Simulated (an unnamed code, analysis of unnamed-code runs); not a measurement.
# Where Mg_B puts its levels in the gap of BN (F-43m)

Wanted: the transition levels of a substitutional impurity in BN (F-43m), from a cell of 64 host atoms with 1 B taken out and 1 Mg put in.

Main program and level: unnamed code; place-levels on LDA runs: charge-transition levels and formation energies with image-charge correction and potential alignment at the atomic sites.

Most raw output is cut from this account.

**1. Set-up**

The cell holds 64 atoms: 31 B, 32 N and 1 Mg. Cell: a = 7.161 Å, b = 7.161 Å, c = 7.161 Å, α = 90.0°, β = 90.0°, γ = 90.0°. It derives from BN (space group F-43m). Nearest the centre at fractional (0.500, 0.500, 0.500): Mg57 at 0.00 Å, N31 at 1.55 Å, N46 at 1.55 Å, N53 at 1.55 Å, N8 at 1.55 Å, B27 at 2.53 Å, B19 at 2.53 Å, B12 at 2.53 Å.

Coordinates:

```xyz
64
Lattice="7.1611 0.0000 0.0000 0.0000 0.0000 -7.1611 0.0000 7.1611 0.0000" Properties=species:S:1:pos:R:3 pbc="T T T"
B     0.0000    0.0000    0.0000
B     0.0000    1.7903   -1.7903
B     1.7903    1.7903    0.0000
B     1.7903    0.0000   -1.7903
N     0.8951    2.6854   -0.8951
N     0.8951    0.8951   -2.6854
N     2.6854    0.8951   -0.8951
N     2.6854    2.6854   -2.6854
B     0.0000    3.5806    0.0000
B     0.0000    5.3708   -1.7903
B     1.7903    5.3708    0.0000
B     1.7903    3.5806   -1.7903
N     0.8951    6.2660   -0.8951
N     0.8951    4.4757   -2.6854
N     2.6854    4.4757   -0.8951
N     2.6854    6.2660   -2.6854
B     0.0000    0.0000   -3.5806
B     0.0000    1.7903   -5.3708
B     1.7903    1.7903   -3.5806
B     1.7903    0.0000   -5.3708
N     0.8951    2.6854   -4.4757
N     0.8951    0.8951   -6.2660
N     2.6854    0.8951   -4.4757
N     2.6854    2.6854   -6.2660
B     0.0000    3.5806   -3.5806
B     0.0000    5.3708   -5.3708
B     1.7903    5.3708   -3.5806
B     1.7903    3.5806   -5.3708
N     0.8951    6.2660   -4.4757
N     0.8951    4.4757   -6.2660
N     2.6854    4.4757   -4.4757
N     2.6854    6.2660   -6.2660
B     3.5806    0.0000    0.0000
B     3.5806    1.7903   -1.7903
B     5.3708    1.7903    0.0000
B     5.3708    0.0000   -1.7903
N     4.4757    2.6854   -0.8951
N     4.4757    0.8951   -2.6854
N     6.2660    0.8951   -0.8951
N     6.2660    2.6854   -2.6854
B     3.5806    3.5806    0.0000
B     3.5806    5.3708   -1.7903
B     5.3708    5.3708    0.0000
B     5.3708    3.5806   -1.7903
N     4.4757    6.2660   -0.8951
N     4.4757    4.4757   -2.6854
N     6.2660    4.4757   -0.8951
N     6.2660    6.2660   -2.6854
B     3.5806    0.0000   -3.5806
B     3.5806    1.7903   -5.3708
B     5.3708    1.7903   -3.5806
B     5.3708    0.0000   -5.3708
N     4.4757    2.6854   -4.4757
N     4.4757    0.8951   -6.2660
N     6.2660    0.8951   -4.4757
N     6.2660    2.6854   -6.2660
Mg    3.5806    3.5806   -3.5806
B     3.5806    5.3708   -5.3708
B     5.3708    5.3708   -3.5806
B     5.3708    3.5806   -5.3708
N     4.4757    6.2660   -4.4757
N     4.4757    4.4757   -6.2660
N     6.2660    4.4757   -4.4757
N     6.2660    6.2660   -6.2660
```

Known beforehand: the electronic dielectric constant, 4.61, and the static one, 6.79, computed on the host (DFPT, PBEsol, on the LDA cell), and a cell off the functional's own equilibrium shifts the ionic part.

The cell's shortest repeat is 7.2 Å.

**2. What was run first**

Levels follow from differences of total energies between charge states, each relaxed by itself.

Random displacements of about 0.05 Å break the site symmetry at the start, so that the relaxation can reach a distorted minimum if there is one. Forces are taken at the zone centre alone. The cell holds 1 electron more than the neutral one, with a uniform background that keeps it neutral on the whole.

The sampling was tested on the host first: at the k-points planned (1x1x1 Gamma-centred) its energy lies 0.043 eV an atom from the dense-mesh value, so the final energies take a denser sampling.

One state's input; the others differ in charge, spin, start and seed, and in occupations where the table says so.

File qm1.relax_smeared/input.yaml:

```yaml
crystal:
  lattice:
    - [7.16112293, 0.0, 0.0]
    - [0.0, 0.0, -7.16112293]
    - [0.0, 7.16112293, 0.0]
  atoms:
    - { symbol: B, position: [0.0, 0.0, 0.0] }
    - { symbol: B, position: [0.0, 0.25, 0.25] }
    - { symbol: B, position: [0.25, 0.0, 0.25] }
    - { symbol: B, position: [0.25, 0.25, 0.0] }
    - { symbol: "N", position: [0.125, 0.125, 0.375] }
    - { symbol: "N", position: [0.125, 0.375, 0.125] }
    - { symbol: "N", position: [0.375, 0.125, 0.125] }
    - { symbol: "N", position: [0.375, 0.375, 0.375] }
    - { symbol: B, position: [0.0, 0.0, 0.5] }
    - { symbol: B, position: [0.0, 0.25, 0.75] }
    - { symbol: B, position: [0.25, 0.0, 0.75] }
    - { symbol: B, position: [0.25, 0.25, 0.5] }
    - { symbol: "N", position: [0.125, 0.125, 0.875] }
    - { symbol: "N", position: [0.125, 0.375, 0.625] }
    - { symbol: "N", position: [0.375, 0.125, 0.625] }
    - { symbol: "N", position: [0.375, 0.375, 0.875] }
    - { symbol: B, position: [0.0, 0.5, 0.0] }
    - { symbol: B, position: [0.0, 0.75, 0.25] }
    - { symbol: B, position: [0.25, 0.5, 0.25] }
    - { symbol: B, position: [0.25, 0.75, 0.0] }
    - { symbol: "N", position: [0.125, 0.625, 0.375] }
    - { symbol: "N", position: [0.125, 0.875, 0.125] }
    - { symbol: "N", position: [0.375, 0.625, 0.125] }
    - { symbol: "N", position: [0.375, 0.875, 0.375] }
    - { symbol: B, position: [0.0, 0.5, 0.5] }
    - { symbol: B, position: [0.0, 0.75, 0.75] }
    - { symbol: B, position: [0.25, 0.5, 0.75] }
    - { symbol: B, position: [0.25, 0.75, 0.5] }
    - { symbol: "N", position: [0.125, 0.625, 0.875] }
    - { symbol: "N", position: [0.125, 0.875, 0.625] }
    - { symbol: "N", position: [0.375, 0.625, 0.625] }
    - { symbol: "N", position: [0.375, 0.875, 0.875] }
    - { symbol: B, position: [0.5, 0.0, 0.0] }
    - { symbol: B, position: [0.5, 0.25, 0.25] }
    - { symbol: B, position: [0.75, 0.0, 0.25] }
    - { symbol: B, position: [0.75, 0.25, 0.0] }
    - { symbol: "N", position: [0.625, 0.125, 0.375] }
    - { symbol: "N", position: [0.625, 0.375, 0.125] }
    - { symbol: "N", position: [0.875, 0.125, 0.125] }
    - { symbol: "N", position: [0.875, 0.375, 0.375] }
    - { symbol: B, position: [0.5, 0.0, 0.5] }
    - { symbol: B, position: [0.5, 0.25, 0.75] }
    - { symbol: B, position: [0.75, 0.0, 0.75] }
    - { symbol: B, position: [0.75, 0.25, 0.5] }
    - { symbol: "N", position: [0.625, 0.125, 0.875] }
    - { symbol: "N", position: [0.625, 0.375, 0.625] }
    - { symbol: "N", position: [0.875, 0.125, 0.625] }
    - { symbol: "N", position: [0.875, 0.375, 0.875] }
    - { symbol: B, position: [0.5, 0.5, 0.0] }
    - { symbol: B, position: [0.5, 0.75, 0.25] }
    - { symbol: B, position: [0.75, 0.5, 0.25] }
    - { symbol: B, position: [0.75, 0.75, 0.0] }
    - { symbol: "N", position: [0.625, 0.625, 0.375] }
    - { symbol: "N", position: [0.625, 0.875, 0.125] }
    - { symbol: "N", position: [0.875, 0.625, 0.125] }
    - { symbol: "N", position: [0.875, 0.875, 0.375] }
    - { symbol: Mg, position: [0.5, 0.5, 0.5] }
    - { symbol: B, position: [0.5, 0.75, 0.75] }
    - { symbol: B, position: [0.75, 0.5, 0.75] }
    - { symbol: B, position: [0.75, 0.75, 0.5] }
    - { symbol: "N", position: [0.625, 0.625, 0.875] }
    - { symbol: "N", position: [0.625, 0.875, 0.625] }
    - { symbol: "N", position: [0.875, 0.625, 0.625] }
    - { symbol: "N", position: [0.875, 0.875, 0.875] }
  host:
    repeats: [2, 2, 2]
    atoms:
      - { symbol: B, position: [0.0, 0.0, 0.0] }
      - { symbol: B, position: [0.0, 0.5, 0.5] }
      # ... 6 more atoms of the perfect host
total_charge: -1
basis:
  ecutwfc: 420
  xc_grid: 2
hamiltonian:
  xc: lda
kpoints:
  mp_grid: { grid: [1, 1, 1] }
scf:
  occupations: { method: fermi_dirac, width: 0.01 }
  max_iter: 100
output:
  forces: true
  charged_corrections:
    epsilon: 4.61
    static_epsilon: 6.79
    defect_position: [0.5, 0.5, 0.5]
relax:
  f_tol: 0.01
  max_steps: 80
  random_displacement: { amplitude: 0.05, seed: 809 }
checkpoint:
  write: "../qm1.relax_smeared.run"
  compress: false
  write_wavefunctions: true
  write_every: 100000
```

Run with:

```sh
> dft run input.yaml --threads 4 --pin off --max-ram 8478MiB --backend cpu --events-out ev --progress --plain --runs-dir out
```

The relaxed structure is kept and the sampling changed to a 2×2×2 shifted mesh.

The run of this state that the levels use, under LDA:

File qm1.point/input.yaml:

```yaml
crystal:
  checkpoint: "../qm1.relax_smeared.run"
  host: checkpoint
total_charge: -1
basis:
  ecutwfc: 420
  xc_grid: 2
hamiltonian:
  xc: lda
kpoints:
  mp_grid: { grid: [2, 2, 2], shift: [0.5, 0.5, 0.5] }
scf:
  occupations: { method: fermi_dirac, width: 0.01 }
  max_iter: 100
output:
  forces: true
  eigenvalues: true
  charged_corrections:
    epsilon: 4.61
    static_epsilon: 6.79
    defect_position: [0.5, 0.5, 0.5]
  eigenstates: { localisation: true }
  populations: true
  band_densities: [{ bands: [v1, v1] }, { bands: [c1, c1] }]
  write_density: true
  write_potential: true
  volumetric_format: npy
  elf: true
checkpoint:
  write: "../qm1.point.run"
  compress: false
  write_wavefunctions: false
  write_every: 100000
```

Relaxations under LDA at the zone centre alone; times on 4 threads of Arm Neoverse V2, shared host:

```tsv
charge	moment (μB)	occupations	outcome	steps	largest displacement against the far atoms (Å)	time
0	1	fermi-dirac	converged	7	0.26	35 s
−1	0	fermi-dirac	converged	6	0.25	13 s
```

Single points under LDA at a 2×2×2 shifted mesh; times on 4 threads of Arm Neoverse V2, shared host:

```tsv
charge	moment (μB)	occupations	outcome	time
0	1	fermi-dirac	converged	66 s
−1	0	fermi-dirac	converged	12 s
```

Distances (Å) from Mg57 to the nearest atoms after relaxation with LDA:

```tsv
charge	moment (μB)	1.	2.	3.	4.	5.	6.
−1	0	N 1.80	N 1.80	N 1.80	N 1.80	B 2.56	B 2.56
0	1	N 1.81	N 1.81	N 1.81	N 1.81	B 2.57	B 2.57
```

**3. Placing the levels, LDA**

A charged cell interacts with its images and the background, and its potential has another zero than the host's. place-levels removes the first by a point-charge model, screened by the static dielectric constant since the ions have relaxed around the charge, and the second by comparing potentials at atoms far from the defect.

The host is a run of the defect-free crystal in the same cutoffs, grids and k-points, so that basis and sampling errors cancel in part in the differences. The host is run in a cell of 8 atoms on a matching mesh. Its band edges are searched through the zone by a band path, so the gap is smaller than, or equal to, that on the mesh. Chemical potentials are energies per atom of B (alpha-rhombohedral (B12)) and Mg (hcp), run with the same functional and cutoff.

File levels.point.yaml:

```yaml
host:
  run: host.point.run
states: [q0_M1.point.run, qm1.point.run]
geometry_from:
  q0_M1.point.run: q0_M1.relax_smeared.run
  qm1.point.run: qm1.relax_smeared.run
chemical_potentials:
  B:
    energy: -149.773834
    dataset: "<sha256 of the dataset>"
  Mg:
    energy: -1901.605549
    dataset: "<sha256 of the dataset>"
epsilon: 4.61
static_epsilon: 6.79
vertical:
  - { from: qm1.point.run, to: qm1.point_neutral.run }
```

Run with:

```sh
> dft place-levels levels.point.yaml -- --threads 4 --pin off --max-ram 8478MiB
```

The job ended after 0.21 s (4 threads of Arm Neoverse V2, shared host).

Levels between the charges placed, in eV above the valence top:

```tsv
	gap (eV)	(0/−1)
LDA	4.39	0.49
```

Corrections by state:

```tsv
charge	moment (μB)	image terms and alignment (eV)	band filling (eV)	ε used	over the lowest of its charge, as the program ranks them, band filling apart (eV)
0	1.0	0.000	-	-	0.000
−1	0.0	0.126	-	6.79	0.000
```

The charged structures listed were also run neutral, and place-levels reads from each pair, by the potential or the spins, how wide the charge is by which they differ; that can be the carrier of either run.

```tsv
charge	rms radius (Å)	spread where it is widest against the cell (Å)	wide from (Å)	reading
−1	3.5	2.03	1.24	wide
```

The neutral runs of these pairs need not share the spin of the lowest neutral state, and very wide values only mean spread over the cell.

From the program's caveats on the states, each cut to its opening words:

- charge 0 (1 μB): its alignment with the host at atomic sites is doubtful: the mean over the far sites moves by -0.0635 eV from their farther parts to their nearer, more than [...]
- charge −1: it parts from the run at its places by a charge that spreads by about 2 Å along one vector (1.2 Å or more is wide), by its potential at epsilon 4.61, taken for [...]
- charge −1: its alignment with the host at atomic sites is doubtful: the mean over the far sites moves by -0.1045 eV from their farther parts to their nearer, more than [...]

The host's formation energy from the elements is -1.560 eV per atom; it sets how far the chemical potentials can move.

Limit set by the element alone; other compounds of these elements are not counted. Chemical potentials from the elements' reference states: B 0.00 eV, N -3.12 eV, Mg 0.00 eV. Formation energies (B-rich), with the Fermi level at the valence top and at the conduction bottom (gap 4.39 eV):

```tsv
charge	at valence top (eV)	at conduction bottom (eV)	correction included (eV)
0	6.97	6.97	0.00
−1	7.46	3.07	0.13
```

| Fermi level (eV) | lowest formation energy (eV) |
| --- | --- |
| 0.00 | 6.97 |
| 0.40 | 6.97 |
| 0.80 | 6.66 |
| 1.20 | 6.26 |
| 1.60 | 5.86 |
| 1.99 | 5.47 |
| 2.40 | 5.06 |
| 2.80 | 4.66 |
| 3.19 | 4.27 |
| 3.59 | 3.87 |
| 3.99 | 3.47 |
| 4.39 | 3.07 |

Limit set by the element alone; other compounds of these elements are not counted. Chemical potentials from the elements' reference states: N 0.00 eV, B -3.12 eV, Mg 0.00 eV. Formation energy by charge state (N-rich; gap 4.39 eV):

```tsv
charge	at valence top (eV)	at conduction bottom (eV)	correction included (eV)
0	3.85	3.85	0.00
−1	4.34	-0.05	0.13
```

Fermi level (eV), lowest formation energy (eV) and a bar from the least value:
```
     0.00       3.85 ##############################
     0.40       3.85 ##############################
     0.80       3.54 ############################
     1.20       3.14 #########################
     1.60       2.75 ######################
     1.99       2.35 ##################
     2.40       1.94 ###############
     2.80       1.55 ############
     3.19       1.15 #########
     3.59       0.75 ######
     3.99       0.35 ###
     4.39      -0.05
```

**4. The same at the relaxations' own k-points**

The relaxations' own energies give the levels at their sampling, for comparison.

File levels.relax_mesh.yaml:

```yaml
host:
  run: host.relax.run
states: [q0_M1.relax_smeared.run, qm1.relax_smeared.run]
chemical_potentials:
  B:
    energy: -149.773834
    dataset: "<sha256 of the dataset>"
  Mg:
    energy: -1901.605549
    dataset: "<sha256 of the dataset>"
```

Run with:

```sh
> dft place-levels levels.relax_mesh.yaml -- --threads 4 --pin off --max-ram 8478MiB
```

Run time: 0.09 s. Hardware: 4 threads.

Levels between neighbouring charges, in eV above the valence top:

```tsv
	gap (eV)	(0/−1)
the zone centre alone	4.35	0.65
a 2×2×2 shifted mesh	4.39	0.49
```

Going from the zone centre alone to a 2×2×2 shifted mesh moves the levels that carry no band-filling term by up to 0.16 eV and formation energies against the elements by up to 0.44 eV.

**5. A changed set-up**

In this try the input is made faulty on purpose, to show what that does.

Another version of the file is tried.

levels.try0.yaml is levels.point.yaml with these lines changed:

```diff
-  B:
-    energy: -149.773834
-    dataset: "<sha256 of the dataset>"
-  Mg:
-    energy: -1901.605549
-    dataset: "<sha256 of the dataset>"
+  B: -149.773834
+  Mg: -1901.605549
```

Run with:

```sh
> dft place-levels levels.try0.yaml -- --threads 4 --pin off --max-ram 8478MiB
```

Wall time 0.01 s (4 threads of Arm Neoverse V2, shared host).

The change: chemical potentials as bare numbers.

No levels were formed: the file was rejected.

**6. What came out**

| Item | Value |
| --- | --- |
| gap of the host | 4.39 eV (LDA) |
| level (0/minus 1) | 0.49 eV above the valence top |
| lowest of the charges placed, just above the valence top (0.02 eV) | 0 |
| lowest of the charges placed, just below the conduction bottom (0.02 eV) | −1 |
| lowest formation energy at mid-gap of the charges run, B-rich | 5.26 eV |
| lowest formation energy at mid-gap of the charges run, N-rich | 2.15 eV |

Of the charges placed (−1 and 0), the lowest changes at 0.49 eV (0/−1) above the valence top, in a gap of 4.39 eV. Charges above 0 and below −1 were not placed, so these runs say nothing of levels that involve them. States placed: 0 at 1 μB; −1 at 0 μB. Other spin states or structures, where not listed, weren't placed. Mg is taken at its element; compounds, which aren't counted here, bound the chemical potentials and would shift these formation energies. Going from the zone centre alone to a 2×2×2 shifted mesh moves the levels that carry no band-filling term by up to 0.16 eV and formation energies against the elements by up to 0.44 eV. The program doubts the alignment of potentials for at least one state, a sign that the cell is small. Limits: the images are only 7.2 Å apart; LDA makes the gap too small and tends to spread out bound carriers; where a gas molecule sets a chemical potential or the host's formation energy, its binding is uncorrected.

[Logs are printed without paths, hosts, clocks, repeated set-up lines and the standing remarks that a program may print on its own settings, such as how far it seeks lower states.]

[Hosts, paths, dates, database ids (printed as entryN), source tags and the programs' standing remarks are cut or masked in the printed files.]

[Where a table of states has a column of steps, it counts the stored structures, which are thinned; the runs took as many ionic steps or more.]

[A defect's name tells the site on which it was built; relaxed atoms can leave that site.]

[For some hosts the program warned that the k-mesh of the response run may be too coarse for force constants and the static dielectric constant; such warnings are not shown here.]
